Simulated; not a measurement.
# Angle-resolved view of the (111) face of CsCl-type YCu (slab Y6Cu5), part 2 of 2

How far below the vacuum do the levels of the (111) face of CsCl-type YCu (slab Y6Cu5) lie, and where along the normal do they sit?

DFT, LDA, plane-wave PAW, default files, scalar-relativistic.

So far, work function, upper face (eV): step 3 (relaxation) 2.76.

## 4. Layer-resolved bands, DOS and potential (continued)

Sums over each group's atoms; left-over states aren't shared out by site. Site centres, by row:

```tsv
group	element	shell	occupied states	centre of occupied part (eV)	centre up to the window's top (eV)
layer 1	Y	5s	0.9545	-2.444	-1.556
layer 1	Y	4p	5.939	-23.47	-23.47
layer 1	Y	4d	1.941	-1.785	-0.1269
layer 2	Cu	4s	1.013	-4.06	-3.698
layer 2	Cu	3d	9.687	-3.218	-3.151
layer 3	Y	5s	0.8745	-3.42	-3.076
layer 3	Y	4p	5.893	-22.52	-22.52
layer 3	Y	4d	2.407	-2.284	-0.7953
middle	Y	5s	1.631	-3.631	-3.353
middle	Y	4p	11.78	-22.56	-22.56
middle	Y	4d	4.73	-2.399	-0.8527
middle	Cu	4s	0.9515	-4.322	-4.08
middle	Cu	3d	9.69	-3.201	-3.141
other layers	Cu	4s	2.909	-4.256	-3.798
other layers	Cu	3d	29.04	-3.229	-3.159
other layers	Y	5s	1.83	-2.909	-2.198
other layers	Y	4p	11.83	-23	-23
other layers	Y	4d	4.347	-2.06	-0.4319
```

Shapes are the site's partial DOS without matrix elements, which overweights lines from ligand s bands. Emission peaks, by row:

```tsv
line	energy (eV)	height (%)
Y L-beta2	-3.3	70.07
Y L-beta2	-0.75	100
Cu L-alpha	-3.25	100
```

Recipe: projected DOS times atomic cross section and asymmetry factor (linear light, 0° from the polarisation), occupied states only, Fermi edge at 300 K, a Lorentzian width of 0.1 eV growing by 0 eV per eV of binding energy, and a resolution of 0.15 eV. Each atom is damped by exp[−depth/(λ cos θ)], θ = 45° from the normal, λ from the universal curve. Curves are cut 10 eV under the photon energy, above any shell that the free atom's threshold puts out of reach, or at the lower edge of the window: 11.2 eV at 21.2 eV, 25.6 eV at 60 eV, 25.6 eV at 150 eV, 25.6 eV at 1486.7 eV and 25.6 eV at 9251.7 eV. A star in tables and legends marks shells that hold the states left over by the projection (1.1 % of the filled ones), a stand-in for orbitals that the files don't project on. Matrix elements of the solid and inelastic losses aren't modelled, nor non-dipole terms, which matter above 3 keV.

Share of each shell in the spectrum's area (%), by photon energy:

```tsv
shell	21.2 eV	60 eV	150 eV	1486.7 eV	9251.7 eV
Y 5s	0.4	0.6	0.3	1.1	4.7
Y 4p	0.0	16.6	7.4	67.2	87.3
Y 4d	74.5	2.2	1.9	4.0	0.7
Cu 4s	0.3	0.5	0.4	1.4	4.9
Cu 3d	24.5	80.1	90.0	26.2	2.3
```

Regions along c: top from 15.4 to 21.7 Å, middle from 10.7 to 15.3 Å.

States with weight above 0.08 nearest the zero at Γ of the zone, within the window kept, -6.4 to 2.0 eV (levels that the program groups as degenerate share a row):

```tsv
E (eV)	weight, total	weight, top	weight, middle
-2.06	1.00	0.37	0.24
-1.61	2.00	0.44	1.08
-1.56	1.00	0.32	0.35
-0.93	2.00	0.69	0.56
0.07	2.00	0.50	0.98
0.19	1.00	0.45	0.05
0.27	1.00	0.47	0.06
0.40	2.00	0.36	1.23
0.44	2.00	0.83	0.31
0.57	2.00	0.63	0.70
```

The largest force component on a free atom is 0.052 eV/Å, a little over the usual target of 0.03 eV/Å. At the Fermi level the DOS is 8.25 states/eV a cell, and on the broadened curves Y 4d holds 70 % of the total there.

## 5. Core holes

XPS shifts tell sites apart. Each chosen atom gets a core hole in a self-consistent pass of its own.

Contents of input.yaml:

```yaml
crystal:
  lattice:
    - [4.8905136848, 0.0, 0.0]
    - [2.4452568424, 4.2353090886, 0.0]
    - [0.0, 0.0, 25.9827192565]
  atoms:
    - { symbol: Y_h, position: [1.0, 0.0, 0.6825896934] }
    - { symbol: Cu_h, position: [0.3333333333, 0.3333333333, 0.6459232457] }
    - { symbol: Y_h, position: [0.6666666667, 0.6666666667, 0.6099737104] }
    - { symbol: Cu, position: [1.0, 0.0, 0.57684122] }
    - { symbol: Y_h, position: [0.3333333333, 0.3333333333, 0.53842061] }
    - { symbol: Cu_h, position: [0.6666666667, 0.6666666667, 0.5] }
    - { symbol: "Y", position: [1.0, 0.0, 0.46157939] }
    - { symbol: Cu, position: [0.3333333333, 0.3333333333, 0.4228757809] }
    - { symbol: "Y", position: [0.6666666667, 0.6666666667, 0.3899212809] }
    - { symbol: Cu, position: [1.0, 0.0, 0.3540342003] }
    - { symbol: "Y", position: [0.3333333333, 0.3333333333, 0.317179666] }
kpoints:
  mp_grid: { grid: [12, 12, 1] }
scf:
  occupations: { method: fermi_dirac, width: 0.05 }
  n_extra_bands: 10
hamiltonian:
  xc: lda
  pseudopotentials: { kind: paw }
output:
  forces: true
  write_potential: true
  volumetric_format: []
  core_levels:
    shells: { Cu_h: "2p", Y_h: "3d" }
    counted_from: fermi_level
    add_spin: always
```

Started as:

```bash
$ dft run input.yaml --threads 4 --pin off --max-ram 14336MiB --backend cpu --events-out ev --progress --plain --runs-dir out
```

Run time: 11 min. Hardware: 4 threads of Arm Neoverse V2, shared host; peak memory 2.3 GiB; 43 min of CPU time.

Levels are total-energy differences with one electron taken from the core. The electron goes to the Fermi level, so the difference is a binding energy from E_F. The hole's nearest image is 4.9 Å away.

```tsv
atom	region	shell	level (eV)	shift (eV)	j lines (eV)	doubts
Y1	layer 1	3d	155.82	+0.77	157.05 / 155.01	-
Cu2	layer 2	2p	936.10	+0.00	949.47 / 929.41	-
Y3	layer 3	3d	154.96	-0.10	156.18 / 154.14	-
Y5	middle	3d	155.06	+0.00	156.28 / 154.24	-
Cu6	middle	2p	936.10	+0.00	949.47 / 929.41	-
```

Levels of p, d and f shells are means over their two j lines, weighted by degeneracy; the splitting comes from the atom's own solve. Shifts count from the last listed atom of each element.

The Y 3d lines of the listed atoms alone (other atoms of the cell aren't counted), as Gaussians 0.3 eV wide, no depth weighting. Intensity against Y 3d level; read off at these points:

Y 3d level (eV), intensity (%) and a bar:
```
   153.60          0 
   153.70          0 
   153.80          2 #
   153.90         11 ###
   154.00         39 ############
   154.10         81 ########################
   154.20        100 ##############################
   154.30         73 ######################
   154.40         31 #########
   154.50          8 ##
   154.60          1 
   154.70          3 #
   154.80         15 ####
   154.90         38 ###########
   155.00         54 ################
   155.01         54 ################
   155.10         41 ############
   155.20         17 #####
   155.30          4 #
   155.40          0 
   155.50          0 
   155.60          0 
   155.70          0 
   155.80          0 
   155.90          3 #
   156.00         16 #####
   156.10         42 #############
   156.20         65 ####################
   156.23         67 ####################
   156.30         59 ##################
   156.40         32 ##########
   156.50         10 ###
   156.60          2 #
   156.70          1 
   156.80          5 ##
   156.90         18 #####
   157.00         33 ##########
   157.04         36 ###########
   157.10         33 ##########
   157.20         18 #####
   157.30          5 ##
   157.40          1 
   157.50          0 
   157.60          0
```

The Cu 2p3/2 lines of the listed atoms alone (other atoms of the cell aren't counted), as Gaussians 0.3 eV wide, no depth weighting. Intensity against Cu 2p3/2 level; read off at these points:

Cu 2p3/2 level (eV), intensity (%) and a bar:
```
   928.80          0 
   928.90          0 
   929.00          1 
   929.10          5 #
   929.20         25 ########
   929.30         68 ####################
   929.40        100 ##############################
   929.42        100 ##############################
   929.50         79 ########################
   929.60         34 ##########
   929.70          8 ##
   929.80          1 
   929.90          0 
   930.00          0
```

## 6. A slab without images along the normal

Cutting the Coulomb interaction along the normal removes the images by another route.

Contents of input.yaml:

```yaml
crystal:
  lattice:
    - [4.8905136848, 0.0, 0.0]
    - [2.4452568424, 4.2353090886, 0.0]
    - [0.0, 0.0, 25.9827192565]
  atoms:
    - { symbol: "Y", position: [1.0, 0.0, 0.6825896934] }
    - { symbol: Cu, position: [0.3333333333, 0.3333333333, 0.6459232457] }
    - { symbol: "Y", position: [0.6666666667, 0.6666666667, 0.6099737104] }
    - { symbol: Cu, position: [1.0, 0.0, 0.57684122] }
    - { symbol: "Y", position: [0.3333333333, 0.3333333333, 0.53842061] }
    - { symbol: Cu, position: [0.6666666667, 0.6666666667, 0.5] }
    - { symbol: "Y", position: [1.0, 0.0, 0.46157939] }
    - { symbol: Cu, position: [0.3333333333, 0.3333333333, 0.4228757809] }
    - { symbol: "Y", position: [0.6666666667, 0.6666666667, 0.3899212809] }
    - { symbol: Cu, position: [1.0, 0.0, 0.3540342003] }
    - { symbol: "Y", position: [0.3333333333, 0.3333333333, 0.317179666] }
  periodic: [true, true, false]
kpoints:
  mp_grid: { grid: [12, 12, 1] }
scf:
  occupations: { method: fermi_dirac, width: 0.05 }
  n_extra_bands: 15
hamiltonian:
  xc: lda
  pseudopotentials: { kind: paw }
output:
  forces: true
  write_potential: true
  volumetric_format: []
  dos:
    projected: true
    de: 0.05
    e_range: [-30, 12]
    method: { smearing: { sigma: 0.15, scheme: gaussian } }
```

Wall time 74 s (4 threads); peak memory 2.5 GiB; 4.9 min of CPU time.

This step gave:

```yaml
fermi_energy: -2.752 eV
share_of_occupied_states_in_no_projected_shell: 0.0104 of the occupied states in the window
dos_at_the_fermi_level: 8.249 states/eV/cell
work_function_upper_face: 2.753 eV
work_function_lower_face: 2.751 eV
```

The DOS has structure finer than the step of the table below, so its rows give means over 1 eV, whole bins alone (the curve runs from -25.5 to 1.68 eV). Peaks (eV: height): total -23.5: 38.4, -22.4: 42.6, -3.2: 78.6, 0.5: 21.0; Cu 3d -3.2: 74.0; Y 4d -3.5: 3.62, 0.5: 17.6; Y 5s -4.1: 1.22, -3.5: 0.884, -1.2: 1.81, -0.6: 1.36; Cu 4s -4.1: 2.62, -2.5: 1.87, -1.1: 0.485.

* holds the states left over by the projection beside any projected weight of its own, shared among the starred shells. DOS against E, zero at the Fermi level; means over each step; 7 of 8 lines; values in states/eV/cell:

```tsv
E (eV)	total	Cu 3d	Y 4d	Y 5s	Cu 4s	Y 5p*	Cu 4p*
-25	0	0	0	0	0	0	0
-24	5.45	0.00676	0.0208	0.0103	0.0255	0	8.3e-5
-23	19.6	0.0354	0.133	0.0632	0.126	0	4.6e-4
-22	10.9	0.0183	0.0591	0.0272	0.0179	0	1.8e-4
-21	0	0	0	0	0	0	0
-20	0	0	0	0	0	0	0
-19	0	0	0	0	0	0	0
-18	0	0	0	0	0	0	0
-17	0	0	0	0	0	0	0
-16	0	0	0	0	0	0	0
-15	0	0	0	0	0	0	0
-14	0	0	0	0	0	0	0
-13	0	0	0	0	0	0	0
-12	0	0	0	0	0	0	0
-11	0	0	0	0	0	0	0
-10	0	0	0	0	0	0	0
-9	0	0	0	0	0	0	0
-8	0	0	0	0	0	0	0
-7	0.00526	0	2.4e-5	0.00304	0.00214	4.8e-5	4.9e-6
-6	0.660	0.00247	0.0111	0.360	0.273	0.0124	9.6e-4
-5	1.84	0.0801	0.150	0.784	0.762	0.0555	0.00431
-4	14.0	8.88	2.33	0.873	1.75	0.150	0.0215
-3	41.1	37.2	2.19	0.655	0.936	0.165	0.0477
-2	4.16	1.38	1.51	0.603	0.555	0.0697	0.0396
-1	7.04	0.575	4.27	1.40	0.265	0.306	0.227
0	11.7	0.712	8.67	0.768	0.288	0.687	0.536
1	11.1	0.384	8.71	0.538	0.235	0.700	0.554
```

Maxima picked by a test of local sharpness, so broad peaks and shoulders can be missing; peaks within 0.45 eV of a curve's cut are left out. Valence peaks, by row:

```tsv
photon energy (eV)	binding energy (eV)	height (% of the maximum within 13 eV)	main shell	its share (%)
21.2	3.25	100	Cu 3d	76.47
21.2	0.45	45.93	Y 4d	97
100	3.25	100	Cu 3d	99.7
1254	22.55	69.69	Y 4p	99.65
1254	3.25	100	Cu 3d	96.72
1254	0.45	7.023	Y 4d	68.83
1487	22.55	89.21	Y 4p	99.69
1487	3.25	100	Cu 3d	96.27
1487	0.45	7.659	Y 4d	68.45
5415	22.55	499.7	Y 4p	99.79
5415	3.25	100	Cu 3d	87.25
5415	0.5	18.11	Y 4d	43.69
```

The planar mean, electrostatic potential oscillates, so the rows of the table below give means over windows of 2 Å about each position, cut where the curve ends. Its maxima inside the range that stand out by 2 % of the span (Å: eV): 9.2: -7.50, 10.1: -7.22, 12.0: -6.65, 12.9: -6.83, 14.0: -6.67, 15.9: -7.18, 16.8: -7.53. Its minima: 8.8: -8.10, 9.7: -7.88, 10.7: -8.54, 12.6: -7.25, 13.4: -7.26, 15.3: -8.55, 16.3: -7.89, 17.2: -8.13.

From the Fermi level. The planar mean, electrostatic potential by z; means over each step:

```tsv
z (Å)	planar mean, electrostatic potential (eV)
0	2.75
2	2.75
4	2.74
6	2.37
8	-4.51
10	-7.82
12	-7.14
14	-7.17
16	-7.82
18	-4.42
20	2.39
22	2.75
24	2.75
26	2.75
28	2.75
30	2.75
32	2.75
34	2.75
36	2.75
38	2.75
40	2.75
42	2.75
```

Spectra as before, but with a recipe of its own (widths, and in some runs the light), which changes peak heights and what is resolved: Gaussian 0.45 eV, Lorentzian 0.05 eV plus 0.03 times the binding energy, linear light, analyser at 54.7°, emission 0° from the normal, Fermi edge at 77 K; some photon energies differ too.

The two runs compared:

```tsv
quantity	this run	base run	difference
work function, upper face (eV)	2.7533	2.7524	9.0e-4
work function, lower face (eV)	2.7513	2.7524	-0.00110
DOS at the Fermi level (states/eV/cell)	8.2495	8.2496	-1.0e-4
```

The work function move by 0.00 eV at most against the base run, so this change doesn't matter for them.

## 7. Constant-energy maps

Analysers record intensity over the zone at fixed energy, so the same weights are taken on a square grid of wave vectors.

input.yaml, as its differences from that of step 6:

```diff
@@ -17,3 +17,2 @@
     - { symbol: "Y", position: [0.3333333333, 0.3333333333, 0.317179666] }
-  periodic: [true, true, false]
 kpoints:
@@ -30,6 +29,18 @@
   volumetric_format: []
-  dos:
-    projected: true
-    de: 0.05
-    e_range: [-30, 12]
-    method: { smearing: { sigma: 0.15, scheme: gaussian } }
+  eigenstates:
+    kpoints:
+      - [0.2839185, 0.0218145, 0.0]
+      - [0.3555267, 0.0576186, 0.0]
+      - [0.4271348, 0.0934227, 0.0]
+      - [0.498743, 0.1292267, 0.0]
+      - [-0.4296489, 0.1650308, 0.0]
+      - [-0.3580407, 0.2008349, 0.0]
+      # [... 115 more points ...]
+      - [-0.0716081, -0.0358041, 0.0]
+      - [0.0, 0.0, 0.0]
+    e_range: [-3.0, 1.5]
+    unfold:
+      supercell_matrix: [[1, 0, 0], [0, 1, 0], [0, 0, 1]]
+      layers:
+        axis: 3
+        edges: [0.163231, 0.406398, 0.410702, 0.589067, 0.593407, 0.836538]
```

Elapsed: 4.3 min, on 4 threads; peak memory 3.4 GiB.

Numbers from this step:

| Property | Result |
| --- | --- |
| Fermi energy | 3.779 eV |
| work function, upper face | 2.752 eV |
| work function, lower face | 2.752 eV |

A(k, E = +0.00 eV), top over kx and ky. Zero: Fermi level; centre [0, 0, 0]; axes [1, 0, 0], [0, 1, 0].

Ten even steps from '0' (1.04 eV⁻¹) to '9' (2.38 eV⁻¹):
```
133542211474112245331
010220125999521022010
000110015999510011000
011220124898421022110
134643211474112346431
268994001222100499862
259995210000012599952
048986200121002689840
234533112222211335432
102201012353210102201
001100012565210001100
102201012353210102201
234533112222211335432
048986200121002689840
259995210000012599952
268994001222100499862
134643211474112346431
011220124898421022110
000110015999510011000
010220125999521022010
133542211474112245331
```
Columns: kx (Å⁻¹) from -0.92 to 0.92; rows upwards: ky (Å⁻¹) from -0.92 to 0.92.

A(k, E = -0.50 eV), top over kx and ky. Zero: Fermi level; centre [0, 0, 0]; axes [1, 0, 0], [0, 1, 0].

Ten even steps from '_' (0.55 eV⁻¹) to '@' (1.73 eV⁻¹):
```
##@@##==::==::--**######**--::==::==##@@##
**##**++====::==--++--++--==::====++**##**
++++++::::======--==..==--======::::++++++
**####++====::==--**--**--==::====++####**
%%@@##==::==::--**%%%%%%**--::==::==##@@%%
@@@@++==++==**++**@@%%@@**++**==++==++@@@@
%%##--..--##%%**++**##**++**%%##--..--##%%
**==++==++@@@@**==========**@@@@++==++==**
::==::==##@@%%**--......--**%%@@##==::==::
::====++**##**==::______::==**##**++====::
==++::::++++++==..______..==++++++::::++==
::====++**##**==::______::==**##**++====::
::==::==##@@%%**--......--**%%@@##==::==::
**==++==++@@@@**==========**@@@@++==++==**
%%##--..--##%%**++**##**++**%%##--..--##%%
@@@@++==++==**++**@@%%@@**++**==++==++@@@@
%%@@##==::==::--**%%%%%%**--::==::==##@@%%
**####++====::==--**--**--==::====++####**
++++++::::======--==..==--======::::++++++
**##**++====::==--++--++--==::====++**##**
##@@##==::==::--**######**--::==::==##@@##
```
Columns: kx (Å⁻¹) from -0.92 to 0.92; rows upwards: ky (Å⁻¹) from -0.92 to 0.92.

Levels are drawn here with a half width of 0.2 eV, so heights of A(k,E) don't compare between steps with other widths.

In the map at +0.00 eV the intensity peaks 0.83 Å⁻¹ from the map's centre (the map runs past the first zone), and 100 % of the points pass 30 % of that peak; the grid step of 0.09 Å⁻¹ is coarse against sharp contours.

## 8. Summary of results

| Item | Value |
| --- | --- |
| work function | 2.75 eV |
| Cu 3d centre of the filled part above −10 eV, from the plotted curve, middle | -3.18 eV |
| Y 4d centre of the filled part above −10 eV, from the plotted curve, middle | -2.03 eV |
| Y 4d centre of the filled part above −10 eV, from the plotted curve, layer 1 | -1.52 eV |
| Y 4d centre of the filled part above −10 eV, from the plotted curve, layer 3 | -1.90 eV |
| Y core shifts among the listed atoms, from the last listed one | -0.10 to +0.77 eV |

**Reading.** The Fermi level of the (111) face of CsCl-type YCu (slab Y6Cu5) lies 2.75 eV below the vacuum. Only the strongest levels a point were stored, too few to count surface states. Core shifts: Y -0.10 to +0.77 eV. Among the sites run, the most bound Y 3d level is that of Y1 (layer 1), bonded to 4 Cu and 3 Y; the least bound, 0.87 eV shallower, that of Y3 (layer 3), bonded to 7 Cu and 6 Y. At 21.2 eV the valence spectrum has its highest listed peaks within 10.8 eV at 0.3 eV (Y 4d), 2.5 eV (Y 4d) and 3.2 eV (Cu 3d). At 1486.7 eV the valence spectrum has its highest listed peak within 13 eV at 3.2 eV (Cu 3d), and the deeper Y 4p line at 22.5 eV is higher still (without the spin–orbit splitting that a measurement shows). The shell named is the one with most of the intensity, cross sections included, not always the one with most states there. With Coulomb interaction cut along the normal, the work function stays within 0.02 eV. The structure comes from a computed Materials Project entry, not from a measurement. Small or evenly spaced maxima in the DOS and spectra can be ripples of the k-mesh or the slab's few quantum-well levels. The slab's own atoms span 9.5 Å, so bulk bands appear as a few quantum-well levels, and states of the two faces can mix.

[Logs are printed without paths, hosts, clocks, repeated set-up lines and the standing remarks that a program may print on its own settings, such as how far it seeks lower states.]

[Hosts, paths, dates, database ids (printed as entryN), source tags and the programs' standing remarks are cut or masked in the printed files.]

[Maps of the electrostatic potential energy from the program leave out the sawtooth potential of an applied field or a dipole correction, so their vacuum need not be flat; work functions include it.]
